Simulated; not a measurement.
All by the program, PBE, independent particles, without spin-orbit coupling, without spin polarisation; meshes and broadenings differ.

Task: Order these by Drude plasma energy along the first axis, lowest first.
A. TiAg2P2 (P-3m1), 17.5 Å³ an atom
B. CaP2 (I4/mmm), 22.0 Å³ an atom
C. CdNi3P (Pm-3m), 14.8 Å³ an atom
D. MgHg2P2 (P-3m1), 21.5 Å³ an atom

Result: A (1.51 eV), D (2.18 eV), C (3.30 eV), B (4.18 eV).

For reference: CaP2, a metal, with a Drude term, main peak of the conductivity above 1 eV at 6.45 eV; MgHg2P2, a metal, with a Drude term, main peak of the conductivity above 1 eV at 4.11 eV; TiAg2P2, a metal, with a Drude term, main peak of the conductivity above 1 eV at 2.54 eV; CdNi3P, a metal, with a Drude term, main peak of the conductivity above 1 eV at 6.85 eV.

Note: cells built here by substitution need not match a known phase.

Wall times in the study that this comes from, which may hold more runs than are used here (cutoff 420 eV), on shared hosts:

| run | level | formula | atoms | k-mesh | dense mesh | hardware | wall time |
| --- | --- | --- | --- | --- | --- | --- | --- |
| cell relaxation | PBE | CaP2 | 3 | 7×7×7 | – | 2 threads of Arm Neoverse V2 | 12 s |
| SCF and bands | PBE | CaP2 | 3 | 8×8×8 | – | 2 threads of Arm Neoverse V2 | 2.9 s |
| SCF and optical response | PBE | CaP2 | 3 | 10×10×10 | 14×14×14 | 2 threads of Arm Neoverse V2 | 1.9 min |
| cell relaxation | PBE | MgHg2P2 | 5 | 7×7×4 | – | 4 threads of Intel Xeon Platinum 8488C (Sapphire Rapids) | 8.5 s |
| SCF and bands | PBE | MgHg2P2 | 5 | 6×6×3 | – | 4 threads of Intel Xeon Platinum 8488C (Sapphire Rapids) | 1.8 s |
| SCF and optical response | PBE | MgHg2P2 | 5 | 6×6×3 | 9×9×5 | 4 threads of Intel Xeon Platinum 8488C (Sapphire Rapids) | 3.9 min |
| cell relaxation | PBE | TiAg2P2 | 5 | 7×7×4 | – | 4 threads of Intel Xeon Platinum 8488C (Sapphire Rapids) | 8.8 s |
| SCF and bands | PBE | TiAg2P2 | 5 | 7×7×4 | – | 4 threads of Intel Xeon Platinum 8488C (Sapphire Rapids) | 1.8 s |
| SCF and optical response | PBE | TiAg2P2 | 5 | 9×9×5 | 12×12×6 | 4 threads of Intel Xeon Platinum 8488C (Sapphire Rapids) | 6.3 min |
| cell relaxation | PBE, spin-polarised | CdNi3P | 5 | 6×6×6 | – | 2 threads of Arm Neoverse V1 | 29 s |
| SCF and bands | PBE, spin-polarised | CdNi3P | 5 | 5×5×5 | – | 2 threads of Arm Neoverse V1 | 11 s |
| SCF and optical response | PBE | CdNi3P | 5 | 7×7×7 | 8×8×8 | 2 threads of Arm Neoverse V1 | 3.2 min |
